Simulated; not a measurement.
# The ZnS/CdS superlattice along [001]: levels across the interface

Wanted: how the levels line up in the ZnS/CdS superlattice along [001]. Spin–orbit coupling is left out of the bands throughout.

Calculated with an electronic-structure code; DFT, LDA, plane-wave PAW, scalar-relativistic; PAW set soft_1.

**1. The structure**

The cell holds 16 atoms: 4 Zn, 8 S and 4 Cd. Cell: a = 3.973 Å, b = 3.973 Å, c = 22.474 Å, α = 90.0°, β = 90.0°, γ = 90.0°. It derives from ZnS and CdS. How the cell was made: superlattice; lower half ZnS; upper half CdS; 8 atomic planes a side; in-plane lattice 5.6185 Å as the cubic edge; in-plane lattice (Å): 5.6185. The structure's axis is c.

Coordinates:

```cif
data_structure
_symmetry_space_group_name_H-M 'P 1'
_symmetry_Int_Tables_number 1
_cell_length_a 3.9729
_cell_length_b 3.9729
_cell_length_c 22.4740
_cell_angle_alpha 90.000
_cell_angle_beta 90.000
_cell_angle_gamma 90.000
_cell_volume 354.72
loop_
_atom_site_label
_atom_site_type_symbol
_atom_site_fract_x
_atom_site_fract_y
_atom_site_fract_z
_atom_site_occupancy
Zn1 Zn 0.00000 0.00000 0.00000 1
S2 S 0.50000 0.00000 0.05749 1
Zn3 Zn 0.50000 0.50000 0.11498 1
S4 S 0.00000 0.50000 0.17247 1
Zn5 Zn 0.00000 0.00000 0.22996 1
S6 S 0.50000 0.00000 0.28745 1
Zn7 Zn 0.50000 0.50000 0.34494 1
S8 S 0.00000 0.50000 0.40242 1
Cd9 Cd 0.00000 0.00000 0.45991 1
S10 S 0.50000 0.00000 0.52742 1
Cd11 Cd 0.50000 0.50000 0.59494 1
S12 S 0.00000 0.50000 0.66245 1
Cd13 Cd 0.00000 0.00000 0.72996 1
S14 S 0.50000 0.00000 0.79747 1
Cd15 Cd 0.50000 0.50000 0.86498 1
S16 S 0.00000 0.50000 0.93249 1
```

**2. Relaxing the atoms**

Atoms near a foreign or missing neighbour move off the ideal sites, so they are relaxed first.

File input.yaml:

```yaml
crystal:
  lattice:
    - [3.9728794501, 0.0, 0.0]
    - [0.0, 3.9728794501, 0.0]
    - [0.0, 0.0, 22.474]
  atoms:
    - { symbol: Zn, position: [0.0, 0.0, 0.0] }
    - { symbol: S, position: [0.5, 0.0, 0.0574892098] }
    - { symbol: Zn, position: [0.5, 0.5, 0.1149784195] }
    - { symbol: S, position: [0.0, 0.5, 0.1724676293] }
    - { symbol: Zn, position: [0.0, 0.0, 0.229956839] }
    - { symbol: S, position: [0.5, 0.0, 0.2874460488] }
    - { symbol: Zn, position: [0.5, 0.5, 0.3449352585] }
    - { symbol: S, position: [0.0, 0.5, 0.4024244683] }
    - { symbol: Cd, position: [0.0, 0.0, 0.459913678] }
    - { symbol: S, position: [0.5, 0.0, 0.5274244683] }
    - { symbol: Cd, position: [0.5, 0.5, 0.5949352585] }
    - { symbol: S, position: [0.0, 0.5, 0.6624460488] }
    - { symbol: Cd, position: [0.0, 0.0, 0.729956839] }
    - { symbol: S, position: [0.5, 0.0, 0.7974676293] }
    - { symbol: Cd, position: [0.5, 0.5, 0.8649784195] }
    - { symbol: S, position: [0.0, 0.5, 0.9324892098] }
kpoints:
  mp_grid: { grid: [6, 6, 1] }
scf:
  occupations: { method: fermi_dirac, width: 0.02 }
  n_extra_bands: 16
hamiltonian:
  xc: lda
  pseudopotentials: { kind: paw, paw: { folder: soft_1 }, xc_functional: pbe }
output:
  forces: true
relax:
  f_tol: 0.03
  max_steps: 40
  cell: { fix: [a, b, angles] }
```

Launch:

```
$ dft run input.yaml --threads 4 --pin off --max-ram 11264MiB --backend cpu --events-out ev --progress --plain --runs-dir out
```

Numbers of over 12 decimals in the logs are rounded to 6 here.

The log of the run:

```text
scf.n_extra_bands = 16 over 88 filled bands (N_el = 176.0): the run solves 104 bands
Engine: dft, x86_64-unknown-linux-gnu
Pseudopotentials: kind: paw
Pseudopotential: Zn, paw, valence charge 12, recommended cutoff 420 eV (normal), soft_1/Zn.paw
Pseudopotential: S, paw, valence charge 6, recommended cutoff 420 eV (normal), soft_1/S.paw
Pseudopotential: Cd, paw, valence charge 20, recommended cutoff 420 eV (normal), soft_1/Cd.paw
Functional definition: SPW92
  exchange = slater_x
  correlation = pw_c
Crystal: 16 atoms, lattice volume = 354.724 Å³
Basis set: ecut = 420 eV, 6947 PW (Γ)
Bands: 104, of which v1, the nominal top of the filled ones, is band 88 counted from 1 (87 counted from 0)
Symmetry: 4 space group operations
Space group: Pmm2 (ITA 25), of the structure as read, at distance tolerance 7.1e-5 Å
k-points: 16 of 36
Non-local potential: Zn, projectors of the file, l = 0: 2, l = 1: 2, l = 2: 3, l = 3: 1
Non-local potential: S, projectors of the file, l = 0: 2, l = 1: 2, l = 2: 1
Non-local potential: Cd, projectors of the file, l = 0: 3, l = 1: 2, l = 2: 2, l = 3: 1
PAW form: soft (Blöchl's): semilocal exchange-correlation on the pseudo side does not see the compensation charge
PAW frozen core: Zn, regenerated for the run's functional, and the local potential with it (the file was generated under x = pbe(κ = 0.804, μ = 0.219515), c = pbe(β = 0.066725))
PAW frozen core: S, regenerated for the run's functional, and the local potential with it (the file was generated under x = pbe(κ = 0.804, μ = 0.219515), c = pbe(β = 0.066725))
PAW frozen core: Cd, regenerated for the run's functional, and the local potential with it (the file was generated under x = pbe(κ = 0.804, μ = 0.219515), c = pbe(β = 0.066725))
PAW one-centre angular grid: Zn, 590 points (default); XC on 64 Gauss nodes
PAW one-centre angular grid: S, 110 points (default); XC on 64 Gauss nodes
PAW one-centre angular grid: Cd, 590 points (default); XC on 64 Gauss nodes
Initial density: superposition of atomic densities (chi_scale 0.1, normalization cell, long waves 80 % of neutral atoms (reshape's long-wave potential 1.80 eV rms, cloud 2.49 Å wide))
Initial wavefunctions: pseudopotential atomic-orbital guess
Functional: x = slater, c = lda
SCF iter   1: F=—  HF=-52424.579200 eV  |F-HF|=—  |Δ(HF+E_count)|=         —  Δρ=2.87e-2  dr2=2.94e0  ethr=3.10e-3  ⟨swp⟩=7.1  Hψ=7074  notcnv=0  defer=19
preconditioner: auto → Resta (q_TF=auto, 2.428 Å⁻¹)  ε∞=5.7  [insulator: Δε(μ)=1.222 eV  Ē_g=10.858 eV  σ=0.020 eV  W_gap=1.00  n_scr=96 (ndim 8)  ℏωp=23.7 eV  f_vac=0.018  D(μ)=0.00/eV (n_scr^D=0)  ε∞_Penn≈5.7]
SCF iter   2: F=—  HF=-52423.909728 eV  |F-HF|=—  |Δ(HF+E_count)|=   6.69e-1  Δρ=1.34e-2  dr2=6.61e-1  ethr=1.67e-3  ⟨swp⟩=2.0  Hψ=2939  notcnv=0  defer=143
SCF iter   3: F=—  HF=-52423.794941 eV  |F-HF|=—  |Δ(HF+E_count)|=   1.15e-1  Δρ=6.20e-3  dr2=9.54e-2  ethr=3.76e-4  ⟨swp⟩=2.9  Hψ=2760  notcnv=0  defer=146
SCF iter   4: F=—  HF=-52423.770763 eV  |F-HF|=—  |Δ(HF+E_count)|=   2.42e-2  Δρ=2.92e-3  dr2=1.99e-2  ethr=5.42e-5  ⟨swp⟩=2.8  Hψ=2511  notcnv=0  defer=150
SCF iter   5: F=—  HF=-52423.765818 eV  |F-HF|=—  |Δ(HF+E_count)|=   4.94e-3  Δρ=7.59e-4  dr2=2.32e-3  ethr=1.13e-5  ⟨swp⟩=2.2  Hψ=2631  notcnv=0  defer=145
SCF iter   6: F=—  HF=-52423.766283 eV  |F-HF|=—  |Δ(HF+E_count)|=   4.64e-4  Δρ=2.54e-4  dr2=2.25e-4  ethr=1.32e-6  ⟨swp⟩=2.6  Hψ=2723  notcnv=0  defer=145
SCF iter   7: F=—  HF=-52423.766402 eV  |F-HF|=—  |Δ(HF+E_count)|=   1.19e-4  Δρ=1.18e-4  dr2=3.34e-5  ethr=1.28e-7  ⟨swp⟩=2.0  Hψ=2110  notcnv=0  defer=145
SCF iter   8: F=—  HF=-52423.766524 eV  |F-HF|=—  |Δ(HF+E_count)|=   1.22e-4  Δρ=8.09e-5  dr2=1.25e-5  ethr=1.90e-8  ⟨swp⟩=2.0  Hψ=2516  notcnv=0  defer=145
SCF iter   9: F=—  HF=-52423.766518 eV  |F-HF|=—  |Δ(HF+E_count)|=   5.61e-6  Δρ=1.20e-5  dr2=3.91e-7  ethr=7.11e-9  ⟨swp⟩=2.0  Hψ=2199  notcnv=0  defer=145
SCF iter  10: F=-52423.766519 eV  HF=-52423.766519 eV  |F-HF|=2.50e-9  |Δ(HF+E_count)|=   1.71e-7  Δρ=6.10e-6  dr2=9.03e-8  ethr=5.68e-11  ⟨swp⟩=5.0  Hψ=6597  notcnv=0
SCF 1 converged in 10 iterations: F = -52423.766519 eV  dr2 = 9.03e-8
  greatest PAW one-centre occupation: 1.001 electrons in one spin orbital (limit 2), on the Cd atom at site 8 (counted from 0), in its partial waves of l = 0
relax step   1: F+E_penalty+E_count = -52423.76651865 eV  Δ(F+E_penalty+E_count) = +0.000e0 eV  max|allowed force component| = 1.507e0 eV/Å  Δτ_max = 0.0000 Å  P = -2.984 GPa  Ω = 354.724 Å³  fix = [a, b, alpha, beta, gamma]  reactions: a -3.521, b -2.583 GPa  (10 SCF iters, dr2 threshold 1.00e-7 eV, accepted)
Crystal: 16 atoms, lattice volume = 345.310 Å³
Basis set: ecut = 420 eV, 6809 PW (Γ)
Initial density: handed on by an earlier stage of this run
Initial wavefunctions: those handed on with the density
iter 1 solved again at ethr=4.82e-5 eV; its pass at ethr=3.10e-3 eV (dr2=8.48e-2 eV) is discarded
SCF iter   1: F=—  HF=-52424.220646 eV  |F-HF|=—  |Δ(HF+E_count)|=         —  Δρ=7.75e-3  dr2=8.73e-2  ethr=4.82e-5  ⟨swp⟩=5.9  Hψ=9727  notcnv=0  defer=4
preconditioner: auto → Resta (q_TF=auto, 2.438 Å⁻¹)  ε∞=6.0  [insulator: Δε(μ)=1.273 eV  Ē_g=10.731 eV  σ=0.020 eV  W_gap=1.00  n_scr=96 (ndim 8)  ℏωp=24.0 eV  f_vac=0.054  D(μ)=0.00/eV (n_scr^D=0)  ε∞_Penn≈6.0]
SCF iter   2: F=—  HF=-52424.207588 eV  |F-HF|=—  |Δ(HF+E_count)|=   1.31e-2  Δρ=4.25e-3  dr2=2.85e-2  ethr=4.82e-5  ⟨swp⟩=2.1  Hψ=1969  notcnv=0  defer=27
SCF iter   3: F=—  HF=-52424.204638 eV  |F-HF|=—  |Δ(HF+E_count)|=   2.95e-3  Δρ=1.32e-3  dr2=3.76e-3  ethr=1.62e-5  ⟨swp⟩=2.9  Hψ=3180  notcnv=0  defer=37
SCF iter   4: F=—  HF=-52424.203057 eV  |F-HF|=—  |Δ(HF+E_count)|=   1.58e-3  Δρ=4.15e-4  dr2=8.09e-4  ethr=2.14e-6  ⟨swp⟩=2.0  Hψ=2682  notcnv=0  defer=44
SCF iter   5: F=—  HF=-52424.203036 eV  |F-HF|=—  |Δ(HF+E_count)|=   2.13e-5  Δρ=1.18e-4  dr2=6.43e-5  ethr=4.60e-7  ⟨swp⟩=2.1  Hψ=2644  notcnv=0  defer=44
SCF iter   6: F=—  HF=-52424.203030 eV  |F-HF|=—  |Δ(HF+E_count)|=   5.45e-6  Δρ=4.98e-5  dr2=9.91e-6  ethr=3.65e-8  ⟨swp⟩=2.0  Hψ=2854  notcnv=0  defer=44
SCF iter   7: F=—  HF=-52424.203031 eV  |F-HF|=—  |Δ(HF+E_count)|=   6.75e-7  Δρ=2.91e-5  dr2=2.34e-6  ethr=5.63e-9  ⟨swp⟩=2.1  Hψ=2926  notcnv=0  defer=44
SCF iter   8: F=-52424.203030 eV  HF=-52424.203030 eV  |F-HF|=5.76e-7  |Δ(HF+E_count)|=   4.01e-7  Δρ=1.41e-5  dr2=4.03e-7  ethr=9.09e-10  ⟨swp⟩=5.0  Hψ=6425  notcnv=0
SCF 2 converged in 8 iterations: F = -52424.203030 eV  dr2 = 4.03e-7
[...]
preconditioner: auto → Resta (q_TF=auto, 2.442 Å⁻¹)  ε∞=6.0  [insulator: Δε(μ)=1.297 eV  Ē_g=10.759 eV  σ=0.020 eV  W_gap=1.00  n_scr=96 (ndim 8)  ℏωp=24.1 eV  f_vac=0.054  D(μ)=0.00/eV (n_scr^D=0)  ε∞_Penn≈6.0]
SCF iter   2: F=—  HF=-52424.234333 eV  |F-HF|=—  |Δ(HF+E_count)|=   1.05e-3  Δρ=1.23e-3  dr2=2.42e-3  ethr=4.50e-6  ⟨swp⟩=2.9  Hψ=2130  notcnv=0  defer=3
SCF iter   3: F=—  HF=-52424.234280 eV  |F-HF|=—  |Δ(HF+E_count)|=   5.27e-5  Δρ=5.45e-4  dr2=5.32e-4  ethr=1.38e-6  ⟨swp⟩=2.2  Hψ=2694  notcnv=0  defer=3
SCF iter   4: F=—  HF=-52424.234133 eV  |F-HF|=—  |Δ(HF+E_count)|=   1.47e-4  Δρ=1.16e-4  dr2=6.14e-5  ethr=3.02e-7  ⟨swp⟩=2.2  Hψ=2384  notcnv=0  defer=3
SCF iter   5: F=—  HF=-52424.234122 eV  |F-HF|=—  |Δ(HF+E_count)|=   1.09e-5  Δρ=2.72e-5  dr2=3.64e-6  ethr=3.49e-8  ⟨swp⟩=2.3  Hψ=2557  notcnv=0  defer=2
SCF iter   6: F=-52424.234122 eV  HF=-52424.234122 eV  |F-HF|=1.65e-7  |Δ(HF+E_count)|=   2.85e-8  Δρ=1.30e-5  dr2=5.21e-7  ethr=9.09e-10  ⟨swp⟩=5.0  Hψ=6532  notcnv=0
SCF 3 converged in 6 iterations: F = -52424.234122 eV  dr2 = 5.21e-7
relax step   3: F+E_penalty+E_count = -52424.23412215 eV  Δ(F+E_penalty+E_count) = -3.109e-2 eV  max|allowed force component| = 3.330e-2 eV/Å  Δτ_max = 0.0743 Å  P = -1.020 GPa  Ω = 341.959 Å³  energy of the carried Pulay correction = +3.033e-3 eV  fix = [a, b, alpha, beta, gamma]  reactions: a -1.547, b -1.543 GPa  (6 SCF iters, dr2 threshold 1.60e-6 eV, accepted)
[...]
relax step   4: F+E_penalty+E_count = -52424.23433616 eV  Δ(F+E_penalty+E_count) = -2.140e-4 eV  max|allowed force component| = 2.094e-3 eV/Å  Δτ_max = 0.0048 Å  P = -1.045 GPa  Ω = 342.085 Å³  energy of the carried Pulay correction = +3.003e-3 eV  fix = [a, b, alpha, beta, gamma]  reactions: a -1.568, b -1.567 GPa  (5 SCF iters, dr2 threshold 6.93e-8 eV, accepted)
Initial wavefunctions: pseudopotential atomic-orbital guess (no wavefunctions were taken with the density)
iter 1 solved again at ethr=1.28e-7 eV; its pass at ethr=3.10e-3 eV (dr2=2.26e-4 eV) is discarded
SCF iter   1: F=—  HF=-52424.231189 eV  |F-HF|=—  |Δ(HF+E_count)|=         —  Δρ=7.17e-5  dr2=3.68e-6  ethr=1.28e-7  ⟨swp⟩=7.6  Hψ=13608  notcnv=0  defer=4
preconditioner: auto → Resta (q_TF=auto, 2.442 Å⁻¹)  ε∞=6.0  [insulator: Δε(μ)=1.294 eV  Ē_g=10.760 eV  σ=0.020 eV  W_gap=1.00  n_scr=96 (ndim 8)  ℏωp=24.1 eV  f_vac=0.055  D(μ)=0.00/eV (n_scr^D=0)  ε∞_Penn≈6.0]
SCF iter   2: F=—  HF=-52424.231353 eV  |F-HF|=—  |Δ(HF+E_count)|=   1.64e-4  Δρ=6.96e-5  dr2=6.78e-6  ethr=2.09e-9  ⟨swp⟩=3.8  Hψ=3939  notcnv=0  defer=4
SCF iter   3: F=—  HF=-52424.231352 eV  |F-HF|=—  |Δ(HF+E_count)|=   2.92e-7  Δρ=1.18e-5  dr2=8.20e-8  ethr=2.09e-9  ⟨swp⟩=2.0  Hψ=2331  notcnv=0  defer=4
SCF iter   4: F=—  HF=-52424.231352 eV  |F-HF|=—  |Δ(HF+E_count)|=   5.68e-7  Δρ=3.60e-6  dr2=1.94e-8  ethr=4.66e-11  ⟨swp⟩=2.1  Hψ=2799  notcnv=0  defer=4
SCF iter   5: F=—  HF=-52424.231352 eV  |F-HF|=—  |Δ(HF+E_count)|=   2.90e-8  Δρ=2.08e-6  dr2=5.26e-9  ethr=1.10e-11  ⟨swp⟩=2.0  Hψ=2985  notcnv=0  defer=4
SCF iter   6: F=—  HF=-52424.231352 eV  |F-HF|=—  |Δ(HF+E_count)|=   6.85e-9  Δρ=3.67e-7  dr2=1.95e-10  ethr=2.99e-12  ⟨swp⟩=2.0  Hψ=2677  notcnv=0  defer=4
SCF iter   7: F=-52424.231352 eV  HF=-52424.231352 eV  |F-HF|=3.64e-11  |Δ(HF+E_count)|=  5.82e-11  Δρ=9.89e-8  dr2=2.84e-11  ethr=1.00e-12  ⟨swp⟩=5.0  Hψ=5982  notcnv=0
SCF 5 converged in 7 iterations: F = -52424.231352 eV  dr2 = 2.84e-11
relax step   5: F+E_penalty+E_count = -52424.23135186 eV  Δ(F+E_penalty+E_count) = +2.984e-3 eV  max|allowed force component| = 2.097e-3 eV/Å  Δτ_max = 0.0000 Å  P = -1.045 GPa  Ω = 342.085 Å³  fix = [a, b, alpha, beta, gamma]  reactions: a -1.567, b -1.566 GPa  stress off target by 2.59e-3 GPa on what of the cell is left free  SCF on the basis re-selected at this cell (its energy is not comparable with the rows above)  (7 SCF iters)
basis re-selected at this cell: Δ(F+E_penalty+E_count) = +2.984e-3 eV, ΔP = -0.000 GPa vs the last step (what re-selecting the basis moved, of the pressure what is left beyond the Pulay correction that the steps carried, after the strain that the cell walked since its last selection, with what the two solves' SCF thresholds leave and, on support functions, any second-order correction that the steps lacked; it is no measure of the basis error at this ecutwfc). The dense FFT grid was sized anew with the basis: this SCF ran on 27×27×150 points, the steps before it on 27×27×160, so part of this shift can come from that change (see relax.cell in the input reference). [rest of the remark cut]
SCF converged after 7 iterations
Free energy (F): -52424.231352 eV
Harris-Foulkes:  -52424.231352 eV  (|F-HF|=3.64e-11)
Internal energy: -52424.231352 eV  (E = F + TS)
E sigma→0 (E₀):  -52424.231352 eV
Fermi energy:    7.361656 eV
--- Per-component energies (eV) ---
  E_band       = -1991.132903
  E_kinetic    = 3208.824990
  E_local      = -26084.554345  (includes V_loc(G=0)·N_el)
  E_nonlocal   = 4081.377718
  E_hartree    = 11231.126713
  E_xc         = -1642.244421
  E_vxc        = -1658.453097  (∫ρ·V_xc dr)
  E_paw        = -27766.113127  (= ΣΔE_a)
  E_vpaw       = -4000.581666  (= ΣTr[D̂ρ^β])
  E_aug_tail   = 0.000137  (compensation charges beyond the density's cutoff)
  E_ewald      = -15463.169451
  E_core_change = 10.520433  (= ΣΔE_core)
  E_smearing   = -0.000000  (= −TS)
  E_closure    = 0.000000  (closes the sum)
  Σ components = -52424.231352   (vs F -52424.231352, Δ=0.00e0)
--- Forces (eV/Å), atoms counted from 1 ---
  atom   1  Zn    -0.00000000     0.00000000    -0.00084412
  atom   2  S      0.00000000     0.00000000     0.00156775
  atom   3  Zn    -0.00000000     0.00000000    -0.00053752
  atom   4  S     -0.00000000     0.00000000    -0.00006936
  atom   5  Zn     0.00000000     0.00000000     0.00006612
  atom   6  S     -0.00000000     0.00000000    -0.00209711
  atom   7  Zn     0.00000000     0.00000000     0.00157089
  atom   8  S     -0.00000000     0.00000000    -0.00050393
  atom   9  Cd     0.00000000     0.00000000     0.00068559
  atom  10  S     -0.00000000     0.00000000    -0.00052060
  atom  11  Cd     0.00000000     0.00000000     0.00050638
  atom  12  S     -0.00000000     0.00000000    -0.00025634
  atom  13  Cd     0.00000000     0.00000000     0.00025457
  atom  14  S      0.00000000     0.00000000     0.00013435
  atom  15  Cd    -0.00000000     0.00000000    -0.00041028
  atom  16  S      0.00000000     0.00000000     0.00044978
  max |Σ_I F_I| component: 3.82e-6 eV/Å
--- Stress (GPa, compression-positive) ---
       -1.567007       0.000000      -0.000000
        0.000000      -1.565615       0.000000
       -0.000000       0.000000      -0.002591
  P = ⅓ Tr σ = -1.0451 GPa (-10.451 kbar)
--- Relaxed structure (4 steps of the walk, 4 accepted, 1 SCFs on fresh bases) ---
  F+E_penalty+E_count = -52424.23135186 eV   max|allowed force component| = 2.097e-3 eV/Å   (the final SCF, on the basis selected at the relaxed cell)
  cell:  # Å, volume = 342.0847 Å³
    - [3.9728794501, 0.0, 0.0]
    - [0.0, 3.9728794501, 0.0]
    - [0.0, 0.0, 21.673193]
  atoms:
    - { symbol: Zn, position: [0.0, 0.0, -0.00144643] }
    - { symbol: S, position: [0.500000, 0.0, 0.054864] }
    - { symbol: Zn, position: [0.500000, 0.500000, 0.111155] }
    - { symbol: S, position: [0.0, 0.500000, 0.167463] }
    - { symbol: Zn, position: [0.0, 0.0, 0.223771] }
    - { symbol: S, position: [0.500000, 0.0, 0.280058] }
    - { symbol: Zn, position: [0.500000, 0.500000, 0.336359] }
    - { symbol: S, position: [0.0, 0.500000, 0.392270] }
    - { symbol: Cd, position: [0.0, 0.0, 0.461255] }
    - { symbol: S, position: [0.500000, 0.0, 0.529986] }
    - { symbol: Cd, position: [0.500000, 0.500000, 0.598717] }
    - { symbol: S, position: [0.0, 0.500000, 0.667453] }
    - { symbol: Cd, position: [0.0, 0.0, 0.736186] }
    - { symbol: S, position: [0.500000, 0.0, 0.804922] }
    - { symbol: Cd, position: [0.500000, 0.500000, 0.873653] }
    - { symbol: S, position: [0.0, 0.500000, 0.942642] }
```

Elapsed: 31 s, on 4 threads of Intel Xeon 6975P-C (Granite Rapids), shared host; peak memory 1.2 GiB.

Relaxation path:

```
step  energy less that of the first step (eV)  largest force component (eV/Å)  pressure (GPa)  volume (Å³)
   1                                   0.0000                          1.5068           -2.98       354.72
   2                                  -0.4365                          0.4324           -1.63       345.31
   3                                  -0.4676                          0.0333           -1.02       341.96
   4                                  -0.4678                          0.0021           -1.04       342.08
  5*                                  -0.4648                          0.0021           -1.05       342.08
```

Relaxation steps marked * repeat the geometry before them on a plane-wave basis chosen anew for their cell, so energy and pressure can jump there.

The run keeps the 4 symmetry operations that it works with, so distortions that break them were not tested.

| cell as run | before | after | change |
| --- | --- | --- | --- |
| a (Å) | 3.973 | 3.973 | +0.0 % |
| b (Å) | 3.973 | 3.973 | +0.0 % |
| c (Å) | 22.474 | 21.673 | -3.6 % |
| volume (Å³/atom) | 22.17 | 21.38 | -3.6 % |

The atoms that moved most (Å, as changes of fractional coordinates times the final cell):

| atom | dx | dy | dz | length |
| --- | --- | --- | --- | --- |
| S8 | 0.000 | 0.000 | -0.220 | 0.220 |
| S16 | 0.000 | 0.000 | 0.220 | 0.220 |
| Cd15 | 0.000 | 0.000 | 0.188 | 0.188 |
| Zn7 | 0.000 | 0.000 | -0.186 | 0.186 |
| S14 | 0.000 | 0.000 | 0.162 | 0.162 |
| S6 | 0.000 | 0.000 | -0.160 | 0.160 |
| Cd13 | 0.000 | 0.000 | 0.135 | 0.135 |
| Zn5 | 0.000 | 0.000 | -0.134 | 0.134 |

Numbers from this step:

| Property | Result |
| --- | --- |
| free energy | -52424.2314 eV |
| Fermi energy | 7.362 eV |
| gap by band count | 1.294 eV |
| symmetry operations | 4 |
| pressure | -1.045 GPa |

The relaxation ends with a largest force component of 0.0021 eV/Å.

(Part 1 of 3 ends here.)

[Logs are printed without paths, hosts, clocks, repeated set-up lines and the standing remarks that a program may print on its own settings, such as how far it seeks lower states.]

[Hosts, paths, dates, database ids (printed as entryN), source tags and the programs' standing remarks are cut or masked in the printed files.]

[Maps of the electrostatic potential energy from the program leave out the sawtooth potential of an applied field or a dipole correction, so their vacuum need not be flat; work functions include it.]
